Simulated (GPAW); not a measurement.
**Energy-loss spectra of BeS at finite momentum**

What would EELS show for BeS at finite q? The cell comes from an older database entry, whose edges can differ from later determinations, mostly by under a per cent.

Calculated with GPAW 26.7.0; DFT, PBE, plane-wave PAW (GPAW data sets), scalar-relativistic, RPA, finite momentum transfer.

The database entry behind the starting cell differs from later determinations by our own check (0.1 to 0.3 % short, probably kX units), so it need not match the best structure at ambient conditions.

### 1. The structure

Symmetry: F-43m, No. 216, cubic system. Conventional cell: a = 4.850 Å, b = 4.850 Å, c = 4.850 Å, α = 90.00°, β = 90.00°, γ = 90.00°. Nearest to S lie 4 Be at 2.10 Å. Be has 4 S at 2.10 Å nearest. Farther neighbours and most contacts between anions are not listed.

Structure file:

```cif
data_structure
_symmetry_space_group_name_H-M 'F-43m'
_symmetry_Int_Tables_number 216
_cell_length_a 4.8500
_cell_length_b 4.8500
_cell_length_c 4.8500
_cell_angle_alpha 90.000
_cell_angle_beta 90.000
_cell_angle_gamma 90.000
_cell_volume 114.08
loop_
_atom_site_label
_atom_site_type_symbol
_atom_site_symmetry_multiplicity
_atom_site_Wyckoff_symbol
_atom_site_fract_x
_atom_site_fract_y
_atom_site_fract_z
_atom_site_occupancy
S1 S 4 c 0.25000 0.25000 0.25000 1
Be1 Be 4 a 0.00000 0.00000 0.00000 1
```

### 2. Bands for the response

The response needs many more empty bands than the density does.

This step: DFT, PBE, plane-wave PAW (GPAW data sets), scalar-relativistic, bands at fixed density (GPAW 26.7.0).

Contents of nscf.py:

```python
from ase.dft.bandgap import bandgap
from gpaw import GPAW, FermiDirac

calc = GPAW('gs.gpw').fixed_density(kpts={'size': (12, 12, 12), 'gamma': True}, nbands=34, convergence={'bands': 28},
                                    occupations=FermiDirac(0.001), txt='nscf.txt')
print('gap (eV)', bandgap(calc, output=None)[0])
print('direct gap (eV)', bandgap(calc, direct=True, output=None)[0])
print('top band over the Fermi level (eV)', min(calc.get_eigenvalues(kpt=k)[27] for k in range(len(calc.get_ibz_k_points()))) - calc.get_fermi_level())
calc.write('full.gpw', mode='all')
```

On the command line:

```console
$ OMP_NUM_THREADS=1 python nscf.py
```

Numbers of over 12 decimals in the logs are rounded to 6 here.

Log:

```text
Diagonalizing LCAO Hamiltonian
Converting LCAO to pw mode
convergence criteria:
- Maximum integral of absolute [eigenst]ate change: 4e-08 eV^2 / valence electron
maximum number of iterations: 150

SCF iterations
|iter     |      energy | eigst |  dens |
|iter:   1||             | +3.66 |       |
|iter:   2||             | +2.00 |       |
|iter:   3||             | +0.01 |       |
[...]
|iter:   9||             | -6.53 |       |
|iter:  10||             | -7.11 |       |
|iter:  11||             | -7.56c|       |
SCF steps: 11
  __  _  _
 | _ |_)|_||  |
 |__||  | ||/\| - 26.7.0

Versions:
  Python: 3.12.14
  ASE:    3.29.0
  Numpy:  2.5.5
  Scipy:  1.18.1
  Libxc:  7.0.0

Input parameters:
  mode=PW(ecut=500.0),
  convergence={'bands': 28},
  gpts=array([18, 18, 18]),
  kpts=MonkhorstPack(size=(12, 12, 12), gamma=True),
  maxiter=150,
  nbands=34,
  occupations=Occupations(name='fermi-dirac', width=0.001, fixmagmom=False),
  parallel={},
  xc=XC(name='PBE')

--- standard output ---
gap (eV) 3.103316
direct gap (eV) 5.644377
top band over the Fermi level (eV) 39.070479
```

Run time: 60 s. Hardware: 1 thread of Intel Xeon at 2.50GHz (Skylake/Cascade Lake), shared host; peak memory 0.17 GiB.

Numbers from this step:

| Property | Result |
| --- | --- |
| gap on the k-mesh | 3.103 eV |
| direct gap on the mesh | 5.644 eV |

### 3. Loss at finite momentum

At finite momentum transfer the loss function −Im 1/ε shows plasmons and single-particle transitions.

This step: DFT, PBE, plane-wave PAW (GPAW data sets), scalar-relativistic, RPA, finite momentum transfer (GPAW 26.7.0).

Contents of eels.py:

```python
import numpy as np
from gpaw.response.df import DielectricFunction

df = DielectricFunction('full.gpw', frequencies={'type': 'nonlinear', 'domega0': 0.03, 'omega2': 8},
                        ecut=50,
                        eta=0.15,
                        nbands=28,
                        txt='df.txt')
for i, q_c in enumerate([[0.0833333333, 0.0000000000, 0.0000000000], [0.1666666667, 0.0000000000, 0.0000000000], [0.2500000000, 0.0000000000, 0.0000000000], [0.3333333333, 0.0000000000, 0.0000000000], [0.4166666667, 0.0000000000, 0.0000000000]]):
    df.get_eels_spectrum(xc='RPA', q_c=np.array(q_c), filename=f'eels_{i}.csv')
```

On the command line:

```console
$ OMP_NUM_THREADS=1 python eels.py
```

Log:

```text
Using integrator: PointIntegrator
NonLinearFrequencyDescriptor(from 0.000 to 64.253 eV, 496 points)
Nonperiodic BCs:  [False False False]
Using integrator: PointIntegrator
NonLinearFrequencyDescriptor(from 0.000 to 64.253 eV, 496 points)
Nonperiodic BCs:  [False False False]

Calculating chi0 body with:
    Ground state adapter containing:
    Number of spins: 1
    Number of kpoints: 1728
    Number of irreducible kpoints: 72
    Number of completely occupied states: 4
    Number of partially occupied states: 4

    Linear response parametrization:
    q_c: [0.0833333333, 0.0, 0.0]
    Number of frequency points: 496
    Planewave cutoff: 50.0
    Number of bands: 28
    Number of planewaves: 18
    Broadening (eta): 0.15

Integrating chi0 body.

Symmetries of q_c:
    Direct symmetries (Uq -> q): 6
    Indirect symmetries (TUq -> q): 0
In total 6 allowed symmetries.

364 groups of equivalent kpoints. 78.935185% reduction.

Integral kind: spectral function
```

Run time: 76 s. Hardware: 1 thread; peak memory 0.18 GiB.

Read-outs, printed or worked out from the files:

- centre of weight of the strongest loss peak in the window: 21.55 eV

The momentum lies along (-0.58, 0.58, 0.58). Loss function −Im 1/ε(q,E) against energy loss; read off at these points:

| energy loss (eV) | q = 0.19 Å⁻¹ | q = 0.37 Å⁻¹ | q = 0.56 Å⁻¹ | q = 0.75 Å⁻¹ | q = 0.93 Å⁻¹ |
| --- | --- | --- | --- | --- | --- |
| 0.0 | 0 | 0 | 0 | 0 | 0 |
| 2.0 | 0.00167 | 0.00156 | 0.00142 | 0.00126 | 0.00110 |
| 4.0 | 0.00407 | 0.00384 | 0.00354 | 0.00320 | 0.00282 |
| 6.0 | 0.0285 | 0.0266 | 0.0211 | 0.0147 | 0.0117 |
| 8.0 | 0.106 | 0.0858 | 0.0632 | 0.0499 | 0.0457 |
| 10.0 | 0.213 | 0.208 | 0.149 | 0.135 | 0.124 |
| 12.0 | 0.355 | 0.384 | 0.322 | 0.231 | 0.212 |
| 14.0 | 0.474 | 0.476 | 0.483 | 0.411 | 0.396 |
| 16.0 | 0.932 | 0.780 | 0.802 | 0.717 | 0.552 |
| 18.0 | 1.55 | 1.34 | 1.03 | 0.831 | 0.645 |
| 19.3 | 2.11 | 1.86 | 1.43 | 1.14 | 0.849 |
| 20.0 | 1.84 | 1.77 | 1.57 | 1.27 | 1.05 |
| 22.0 | 2.92 | 2.74 | 2.58 | 2.29 | 1.92 |
| 22.4 | 2.83 | 2.87 | 2.75 | 2.51 | 1.94 |
| 22.6 | 2.74 | 2.97 | 2.97 | 2.45 | 2.11 |
| 24.0 | 1.74 | 1.73 | 1.85 | 1.89 | 1.86 |
| 26.0 | 0.824 | 0.899 | 1.06 | 1.26 | 1.27 |
| 28.0 | 0.441 | 0.501 | 0.611 | 0.791 | 0.997 |
| 30.0 | 0.318 | 0.335 | 0.368 | 0.439 | 0.610 |
| 32.0 | 0.166 | 0.189 | 0.229 | 0.286 | 0.395 |
| 34.0 | 0.153 | 0.145 | 0.159 | 0.180 | 0.240 |
| 36.0 | 0.0732 | 0.0782 | 0.0915 | 0.120 | 0.151 |

The loss function −Im 1/ε(q,E) (q = 0.19 Å⁻¹) has its highest peak at 22.2 eV.

### 4. Summary of results

```
centre of weight of the strongest loss peak in the window (loss at finite momentum, q = 0.19 per Å) : 21.5 eV
```

What this shows: At q = 0.19 Å⁻¹ the loss function has distinct maxima near 19.4 eV, 20.8 eV and 22.1 eV. Loss at finite momentum: the centre of weight of the main loss peak, taken over the points above half height, moves from 21.5 eV at q = 0.19 Å⁻¹ to 23.1 eV at 0.93 Å⁻¹. Heights and fine structure depend on the k-mesh and the broadening typed. The window ends at 36 eV, and stronger loss can lie above it. Excitons are missing, and the PBE gap shifts the onset of loss.

[Machine, clock and banner lines and Python warnings are left out of the logs.]

[Logs are printed without paths, hosts, clocks, repeated set-up lines and the standing remarks that a program may print on its own settings, such as how far it seeks lower states.]

[Hosts, paths, dates, database ids (printed as entryN), source tags and the programs' standing remarks are cut or masked in the printed files.]
